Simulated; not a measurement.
# Na2MgCl4 (Pbam): V_Cl (site 2), q = −1

How does the lattice of Na2MgCl4 (Pbam) respond to V_Cl (site 2) at charge −1, and which states lie at the filling edge? The model is a cell of 42 host atoms with 1 Cl taken out.

Method: plane-wave PAW DFT, PBEsol; relaxation and single points of a defect supercell at fixed charge in a uniform background.

## Step 1: Starting point

The cell holds 41 atoms: 12 Na, 6 Mg and 23 Cl. Cell: a = 6.880 Å, b = 11.789 Å, c = 11.377 Å, α = 90.0°, β = 90.0°, γ = 90.0°. It derives from Na2MgCl4 (space group Pbam). Nearest the centre at fractional (0.621, 0.304, 0.667): Mg33 at 2.46 Å, Na16 at 2.78 Å, Na30 at 2.78 Å, Na17 at 2.78 Å, Na31 at 2.78 Å, Cl27 at 3.50 Å, Cl40 at 3.50 Å, Cl28 at 3.58 Å. The cell carries charge −1.

Coordinates:

```xyz
41
Lattice="6.8799 0.0000 0.0000 0.0000 11.7892 0.0000 0.0000 0.0000 11.3772" Properties=species:S:1:pos:R:3 pbc="T T T"
Na    0.5909    8.0272    1.8962
Na    6.2889    3.7620    1.8962
Na    2.8490    2.1326    1.8962
Na    4.0308    9.6566    1.8962
Mg    3.4399    5.8946    0.0000
Mg    0.0000    0.0000    0.0000
Cl    0.8293    2.3143    0.0000
Cl    6.0506    9.4748    0.0000
Cl    4.2692    3.5802    0.0000
Cl    2.6106    8.2089    0.0000
Cl    1.6257   11.2702    1.8962
Cl    5.2542    0.5189    1.8962
Cl    5.0656    6.4135    1.8962
Cl    1.8142    5.3757    1.8962
Na    0.5909    8.0272    5.6886
Na    6.2889    3.7620    5.6886
Na    2.8490    2.1326    5.6886
Na    4.0308    9.6566    5.6886
Mg    3.4399    5.8946    3.7924
Mg    0.0000    0.0000    3.7924
Cl    0.8293    2.3143    3.7924
Cl    6.0506    9.4748    3.7924
Cl    4.2692    3.5802    3.7924
Cl    2.6106    8.2089    3.7924
Cl    1.6257   11.2702    5.6886
Cl    5.2542    0.5189    5.6886
Cl    5.0656    6.4135    5.6886
Cl    1.8142    5.3757    5.6886
Na    0.5909    8.0272    9.4810
Na    6.2889    3.7620    9.4810
Na    2.8490    2.1326    9.4810
Na    4.0308    9.6566    9.4810
Mg    3.4399    5.8946    7.5848
Mg    0.0000    0.0000    7.5848
Cl    0.8293    2.3143    7.5848
Cl    6.0506    9.4748    7.5848
Cl    2.6106    8.2089    7.5848
Cl    1.6257   11.2702    9.4810
Cl    5.2542    0.5189    9.4810
Cl    5.0656    6.4135    9.4810
Cl    1.8142    5.3757    9.4810
```

The host's dielectric constants go in as inputs: (2.70, 2.76, 2.77) for the electrons alone, (6.43, 8.70, 6.62) with the ions, computed on the host (DFPT, PBEsol).

The cell's shortest repeat is 6.9 Å.

## Step 2: Relaxation, PBEsol

The atoms start from small random displacements, which break the site symmetry. Forces are taken at one point at (¼, ¼, ¼). The cell holds 1 electron more than the neutral one, with a uniform background that keeps it neutral on the whole.

Input file qm1.relax/input.yaml:

```yaml
crystal:
  lattice:
    - [6.87985061, 0.0, 0.0]
    - [0.0, 11.78917421, 0.0]
    - [0.0, 0.0, 3.79239753]
  atoms:
    - { symbol: Na, position: [0.08588898, 0.6808967, 0.5] }
    - { symbol: Na, position: [0.91411102, 0.3191033, 0.5] }
    - { symbol: Na, position: [0.41411102, 0.1808967, 0.5] }
    - { symbol: Na, position: [0.58588898, 0.8191033, 0.5] }
    - { symbol: Mg, position: [0.5, 0.5, 0.0] }
    - { symbol: Mg, position: [0.0, 0.0, 0.0] }
    - { symbol: Cl, position: [0.12053902, 0.19631038, 0.0] }
    - { symbol: Cl, position: [0.87946098, 0.80368962, 0.0] }
    - { symbol: Cl, position: [0.62053902, 0.30368962, 0.0] }
    - { symbol: Cl, position: [0.37946098, 0.69631038, 0.0] }
    - { symbol: Cl, position: [0.23629736, 0.95598211, 0.5] }
    - { symbol: Cl, position: [0.76370264, 0.04401789, 0.5] }
    - { symbol: Cl, position: [0.73629736, 0.54401789, 0.5] }
    - { symbol: Cl, position: [0.26370264, 0.45598211, 0.5] }
  supercell: [1, 1, 3]
  defects: [{ vacancy: 36 }]
total_charge: -1
basis:
  ecutwfc: 420
  xc_grid: 2
hamiltonian:
  xc: pbesol
kpoints:
  mp_grid: { grid: [1, 1, 1], shift: [0.25, 0.25, 0.25] }
scf:
  occupations: { method: fixed }
  max_iter: 80
output:
  forces: true
  charged_corrections: { epsilon: [2.7, 2.76, 2.77], static_epsilon: [6.43, 8.7, 6.62] }
relax:
  f_tol: 0.02
  max_steps: 80
  random_displacement: { seed: 7591 }
checkpoint:
  write: "../qm1.relax.run"
  compress: false
  write_wavefunctions: true
  write_every: 100000
```

Command:

```bash
dft run input.yaml --threads 2 --pin off --max-ram 3768MiB --backend cpu --events-out ev --progress --plain --runs-dir out
```

Numbers of over 12 decimals in the logs are rounded to 6 here.

Log:

```text
[... repeated set-up lines and file paths are left out, and long positions are rounded to six places ...]
Engine: dft, aarch64-unknown-linux-gnu
Pseudopotentials: kind: paw
Pseudopotential: Na, paw, valence charge 9, recommended cutoff 420 eV (normal), Na.paw
Pseudopotential: Mg, paw, valence charge 10, recommended cutoff 420 eV (normal), Mg.paw
Pseudopotential: Cl, paw, valence charge 7, recommended cutoff 420 eV (normal), Cl.paw
Functional definition: PBEsol
  exchange = pbesol_x
  correlation = pbesol_c
Crystal: 41 atoms, lattice volume = 922.779 Å³
Basis set: ecut = 420 eV, 18023 PW (Γ), exchange–correlation on 96×160×160 points (8 copies of the dense FFT grid, shifted against one another)
Bands: 206, of which v1, the nominal top of the filled ones, is band 165 counted from 1 (164 counted from 0)
Symmetry: 1 space group operations
k-points: 1
Non-local potential: Na, projectors of the file, l = 0: 3, l = 1: 2, l = 2: 1
Non-local potential: Mg, projectors of the file, l = 0: 3, l = 1: 2, l = 2: 1
Non-local potential: Cl, projectors of the file, l = 0: 2, l = 1: 2, l = 2: 2
PAW form: soft (Blöchl's): semilocal exchange-correlation on the pseudo side does not see the compensation charge
PAW frozen core: Na, regenerated for the run's functional, and the local potential with it (the file was generated under x = pbe(κ = 0.804, μ = 0.219515), c = pbe(β = 0.066725))
PAW frozen core: Mg, regenerated for the run's functional, and the local potential with it (the file was generated under x = pbe(κ = 0.804, μ = 0.219515), c = pbe(β = 0.066725))
PAW frozen core: Cl, regenerated for the run's functional, and the local potential with it (the file was generated under x = pbe(κ = 0.804, μ = 0.219515), c = pbe(β = 0.066725))
PAW one-centre angular grid: Na, 110 points (default); XC on 64 Gauss nodes
PAW one-centre angular grid: Mg, 110 points (default); XC on 64 Gauss nodes
PAW one-centre angular grid: Cl, 110 points (default); XC on 64 Gauss nodes
Initial density: superposition of atomic densities (neutral atoms scaled as one to the charged cell's electrons: chi_scale 0, normalization atom), corrected by the library's trained network
Initial wavefunctions: pseudopotential atomic-orbital guess
Functional: x = pbesol(κ = 0.804, μ = 0.123457), c = pbesol(β = 0.046)
SCF iter   1: F=—  HF=-53648.584126 eV  |F-HF|=—  |Δ(HF+E_count)|=         —  Δρ=1.11e-2  dr2=5.24e0  ethr=1.77e-3  ⟨swp⟩=6.0  Hψ=698  notcnv=0  defer=39
preconditioner: auto → Resta (q_TF=auto, 2.299 Å⁻¹)  ε∞=2.9  [insulator: Δε(μ)=2.012 eV  Ē_g=12.135 eV  n_scr=188 (ndim 8)  ℏωp=16.7 eV  f_vac=0.081  ε∞_Penn≈2.9]
SCF iter   2: F=—  HF=-53647.349849 eV  |F-HF|=—  |Δ(HF+E_count)|=    1.23e0  Δρ=4.99e-3  dr2=1.31e0  ethr=1.59e-3  ⟨swp⟩=3.0  Hψ=227  notcnv=0  defer=39
SCF iter   3: F=—  HF=-53647.025955 eV  |F-HF|=—  |Δ(HF+E_count)|=   3.24e-1  Δρ=1.61e-3  dr2=1.26e-1  ethr=3.98e-4  ⟨swp⟩=3.0  Hψ=238  notcnv=0  defer=39
SCF iter   4: F=—  HF=-53647.016131 eV  |F-HF|=—  |Δ(HF+E_count)|=   9.82e-3  Δρ=7.93e-4  dr2=2.52e-2  ethr=3.81e-5  ⟨swp⟩=3.0  Hψ=234  notcnv=0  defer=39
SCF iter   5: F=—  HF=-53647.013751 eV  |F-HF|=—  |Δ(HF+E_count)|=   2.38e-3  Δρ=2.92e-4  dr2=3.01e-3  ethr=7.65e-6  ⟨swp⟩=3.0  Hψ=174  notcnv=0  defer=39
SCF iter   6: F=—  HF=-53647.013501 eV  |F-HF|=—  |Δ(HF+E_count)|=   2.51e-4  Δρ=8.23e-5  dr2=1.52e-4  ethr=9.12e-7  ⟨swp⟩=3.0  Hψ=341  notcnv=0  defer=39
SCF iter   7: F=—  HF=-53647.013573 eV  |F-HF|=—  |Δ(HF+E_count)|=   7.23e-5  Δρ=2.79e-5  dr2=1.91e-5  ethr=4.61e-8  ⟨swp⟩=2.0  Hψ=304  notcnv=0  defer=39
SCF iter   8: F=-53647.013587 eV  HF=-53647.013587 eV  |F-HF|=1.12e-7  |Δ(HF+E_count)|=   1.35e-5  Δρ=7.75e-6  dr2=2.05e-6  ethr=3.03e-9  ⟨swp⟩=5.0  Hψ=654  notcnv=0
SCF 1 converged in 8 iterations: F = -53647.013587 eV  dr2 = 2.05e-6
  greatest PAW one-centre occupation: 1.000 electrons in one spin orbital (limit 2), on the Mg atom at site 32 (counted from 0), in its partial waves of l = 0
relax step   1: F+E_penalty+E_count = -53647.01358675 eV  Δ(F+E_penalty+E_count) = +0.000e0 eV  max|allowed force component| = 1.086e0 eV/Å  Δτ_max = 0.0000 Å  (8 SCF iters, dr2 threshold 1.00e-5 eV, accepted)
[... the SCF cycles and remarks between the steps are left out from here to the last step ...]
relax step   2: F+E_penalty+E_count = -53647.68080267 eV  Δ(F+E_penalty+E_count) = -6.672e-1 eV  max|allowed force component| = 9.012e-1 eV/Å  Δτ_max = 0.1999 Å  (5 SCF iters, dr2 threshold 7.37e-5 eV, accepted)
relax step   3: F+E_penalty+E_count = -53648.00054550 eV  Δ(F+E_penalty+E_count) = -3.197e-1 eV  max|allowed force component| = 4.076e-1 eV/Å  Δτ_max = 0.1946 Å  (5 SCF iters, dr2 threshold 5.08e-5 eV, accepted)
relax step   4: F+E_penalty+E_count = -53648.08395324 eV  Δ(F+E_penalty+E_count) = -8.341e-2 eV  max|allowed force component| = 9.396e-2 eV/Å  Δτ_max = 0.1924 Å  (5 SCF iters, dr2 threshold 3.40e-5 eV, accepted)
relax step   5: F+E_penalty+E_count = -53648.06689779 eV  Δ(F+E_penalty+E_count) = +1.706e-2 eV  max|allowed force component| = 1.700e-1 eV/Å  Δτ_max = 0.1631 Å  (6 SCF iters, dr2 threshold 5.52e-7 eV, rejected (line search))
relax step   6: F+E_penalty+E_count = -53648.10116835 eV  Δ(F+E_penalty+E_count) = -1.722e-2 eV  max|allowed force component| = 6.078e-2 eV/Å  Δτ_max = 0.0815 Å  (7 SCF iters, accepted)
relax step   7: F+E_penalty+E_count = -53648.10535027 eV  Δ(F+E_penalty+E_count) = -4.182e-3 eV  max|allowed force component| = 3.180e-2 eV/Å  Δτ_max = 0.0291 Å  (6 SCF iters, accepted)
SCF iter   1: F=—  HF=-53648.109148 eV  |F-HF|=—  |Δ(HF+E_count)|=         —  Δρ=8.82e-4  dr2=5.81e-3  ethr=1.49e-5  ⟨swp⟩=5.0  Hψ=411  notcnv=0  defer=39
SCF iter   2: F=—  HF=-53648.107444 eV  |F-HF|=—  |Δ(HF+E_count)|=   1.70e-3  Δρ=4.48e-4  dr2=1.34e-3  ethr=1.76e-6  ⟨swp⟩=2.0  Hψ=235  notcnv=0  defer=39
SCF iter   3: F=—  HF=-53648.106897 eV  |F-HF|=—  |Δ(HF+E_count)|=   5.48e-4  Δρ=4.79e-5  dr2=2.62e-5  ethr=4.06e-7  ⟨swp⟩=2.0  Hψ=301  notcnv=0  defer=38
SCF iter   4: F=—  HF=-53648.106654 eV  |F-HF|=—  |Δ(HF+E_count)|=   2.43e-4  Δρ=1.30e-5  dr2=1.76e-6  ethr=7.92e-9  ⟨swp⟩=2.0  Hψ=301  notcnv=0  defer=37
SCF iter   5: F=—  HF=-53648.106654 eV  |F-HF|=—  |Δ(HF+E_count)|=   7.03e-7  Δρ=3.35e-6  dr2=1.60e-7  ethr=5.32e-10  ⟨swp⟩=2.0  Hψ=329  notcnv=0  defer=37
SCF iter   6: F=-53648.106654 eV  HF=-53648.106654 eV  |F-HF|=9.40e-9  |Δ(HF+E_count)|=   4.53e-8  Δρ=8.15e-7  dr2=8.76e-9  ethr=3.03e-11  ⟨swp⟩=4.0  Hψ=667  notcnv=0
SCF 8 converged in 6 iterations: F = -53648.106654 eV  dr2 = 8.76e-9
relax step   8: F+E_penalty+E_count = -53648.10665438 eV  Δ(F+E_penalty+E_count) = -1.304e-3 eV  max|allowed force component| = 1.283e-2 eV/Å  Δτ_max = 0.0150 Å  (6 SCF iters, accepted)
NSCF: frozen V_eff on 1 k-points
the band table was solved once a step of the walk had ended and its energy, with any forces and stress, was formed, with the checks that follow a solve (988 applications of the Hamiltonian). They found nothing against the state; [...]
SCF converged after 6 iterations
Free energy (F): -53648.106654 eV
Harris-Foulkes:  -53648.106654 eV  (|F-HF|=9.40e-9)
Internal energy: -53648.106654 eV  (E = F + TS)
E sigma→0 (E₀):  -53648.106654 eV
Fermi energy:    5.331577 eV
--- Per-component energies (eV) ---
  E_band       = -5216.962472
  E_kinetic    = 5634.129355
  E_local      = -32091.719764  (includes V_loc(G=0)·N_el)
  E_nonlocal   = 2633.563225
  E_hartree    = 11407.538296
  E_xc         = -3088.907074
  E_vxc        = -3635.312121  (∫ρ·V_xc dr)
  E_paw        = -19494.176871  (= ΣΔE_a)
  E_vpaw       = -572.702864  (= ΣTr[D̂ρ^β])
  E_aug_tail   = 0.001913  (compensation charges beyond the density's cutoff)
  E_ewald      = -18651.349172
  E_core_change = 2.813437  (= ΣΔE_core)
  E_smearing   = -0.000000  (= −TS)
  E_closure    = -0.000000  (closes the sum)
  E_deformation_potential = -10.078596  (in the stress; not in F)
  Σ components = -53648.106654   (vs F -53648.106654, Δ=0.00e0)
--- Forces (eV/Å), atoms counted from 1 ---
  atom   1  Na     0.00031445     0.00401653     0.00038976
  atom   2  Na     0.00134504    -0.00080124    -0.00059554
  [... 13 atoms left out ...]
  atom  16  Na     0.00399340    -0.00394043    -0.00523981
  atom  17  Na    -0.00186266    -0.00186671    -0.00136585
  [... 9 atoms left out ...]
  atom  27  Cl    -0.00353668     0.00134278     0.00359529
  atom  28  Cl    -0.00379751     0.00280663     0.00508739
  [... 1 atom left out ...]
  atom  30  Na     0.00287694    -0.00208082     0.00429422
  atom  31  Na    -0.00306645    -0.00179911     0.00141697
  [... 1 atom left out ...]
  atom  33  Mg    -0.00423282    -0.00856381     0.00136124
  [... 1 atom left out ...]
  atom  35  Cl     0.00264766     0.00541825     0.00054971
  [... 4 atoms left out ...]
  atom  40  Cl    -0.00278459    -0.00148456    -0.00286230
  atom  41  Cl    -0.00221857    -0.00005663    -0.00568420
  max |Σ_I F_I| component: 3.15e-5 eV/Å
--- Charged-cell corrections in eV (Makov–Payne, q = -1.000 e, ε = [6.430, 8.700, 6.620]) ---
  F (periodic)     = -53648.106654  (uncorrected; the corrections below are reported, never added to it)
  E_corr1          = +0.271656  (monopole, q²α_M/2ε̄L, of the cell on which ε is isotropic)
  F Makov-Payne    = -53647.834998  (F + E_corr1; no measured alignment; for a localised charge, not one spread in a band: unchecked)
  no potential alignment in this run, which stands beside a crystal: run the host's input off dft write-host-input, and read the two finished runs by dft place-levels (neither reads a slab, a wire or a sheet, whose cell leaves a vacuum)
--- Band table (eV) ---
  k-point 0: bands = ["-71.5656", "-71.5648", "-71.5389", "-71.4149", [... 198 left out ...] "10.9919", "11.0808", "11.1163", "11.2302"]
--- Relaxed structure (8 steps of the walk, 7 accepted, 0 SCFs on fresh bases) ---
  F+E_penalty+E_count = -53648.10665438 eV   max|allowed force component| = 1.283e-2 eV/Å
  atoms:
    - { symbol: Na, position: [0.080251, 0.678873, 0.167177] }
    - { symbol: Na, position: [0.919593, 0.320972, 0.167034] }
    [... 13 atoms left out ...]
    - { symbol: Na, position: [0.895288, 0.324379, 0.508612] }
    - { symbol: Na, position: [0.418970, 0.205348, 0.511200] }
    [... 9 atoms left out ...]
    - { symbol: Cl, position: [0.743520, 0.552504, 0.483654] }
    - { symbol: Cl, position: [0.253556, 0.452925, 0.485344] }
    [... 1 atom left out ...]
    - { symbol: Na, position: [0.896039, 0.324901, 0.825620] }
    - { symbol: Na, position: [0.419812, 0.205471, 0.822616] }
    [... 1 atom left out ...]
    - { symbol: Mg, position: [0.528385, 0.454869, 0.666990] }
    [... 1 atom left out ...]
    - { symbol: Cl, position: [0.111672, 0.197265, 0.667159] }
    [... 4 atoms left out ...]
    - { symbol: Cl, position: [0.743548, 0.553244, 0.850450] }
    - { symbol: Cl, position: [0.253954, 0.453132, 0.848831] }
```

Run time: 86 s. Hardware: 2 threads of Arm Neoverse V2, shared host; peak memory 1.3 GiB; 2.8 min of CPU time.

Step by step:

```csv
step,energy less that of the first step (eV),largest force component (eV/Å)
1,0.0000,1.0860
2,-0.6672,0.9012
3,-0.9870,0.4076
4,-1.0704,0.0940
5,-1.0533,0.1700
6,-1.0876,0.0608
7,-1.0918,0.0318
8,-1.0931,0.0128
```

Relaxation step 5 was tried and not accepted.

The atoms that moved most (Å, from the sites as typed, ahead of the random displacement, the mean shift of all atoms taken out):

```csv
atom,dx,dy,dz,length
Mg33,0.191,-0.532,-0.001,0.565
Na31,0.035,0.290,-0.127,0.318
Na17,0.029,0.288,0.123,0.315
Cl37,0.050,-0.221,0.000,0.226
Cl40,0.046,0.109,0.190,0.224
Cl27,0.046,0.100,-0.191,0.220
Cl28,-0.074,-0.036,-0.171,0.190
Cl41,-0.071,-0.034,0.172,0.189
```

The largest force component ends at 0.0128 eV/Å, within the tolerance of 0.02 eV/Å. The energy fell by 1.09 eV, counted from the randomly displaced start.

The atoms nearest to the centre after the run:

| atom | distance (Å) |
| --- | --- |
| Mg33 | 1.892 |
| Na17 | 2.529 |
| Na31 | 2.529 |
| Na16 | 2.620 |
| Na30 | 2.632 |
| Cl35 | 3.604 |
| Cl27 | 3.695 |
| Cl28 | 3.705 |
| Cl40 | 3.707 |
| Cl41 | 3.709 |
| Cl26 | 3.736 |
| Cl39 | 3.742 |

(Continued in part 2 of 2.)

[Logs are printed without paths, hosts, clocks, repeated set-up lines and the standing remarks that a program may print on its own settings, such as how far it seeks lower states.]

[Hosts, paths, dates, database ids (printed as entryN), source tags and the programs' standing remarks are cut or masked in the printed files.]

[A defect's name tells the site on which it was built; relaxed atoms can leave that site.]

[For some hosts the program warned that the k-mesh of the response run may be too coarse for force constants and the static dielectric constant; such warnings are not shown here.]
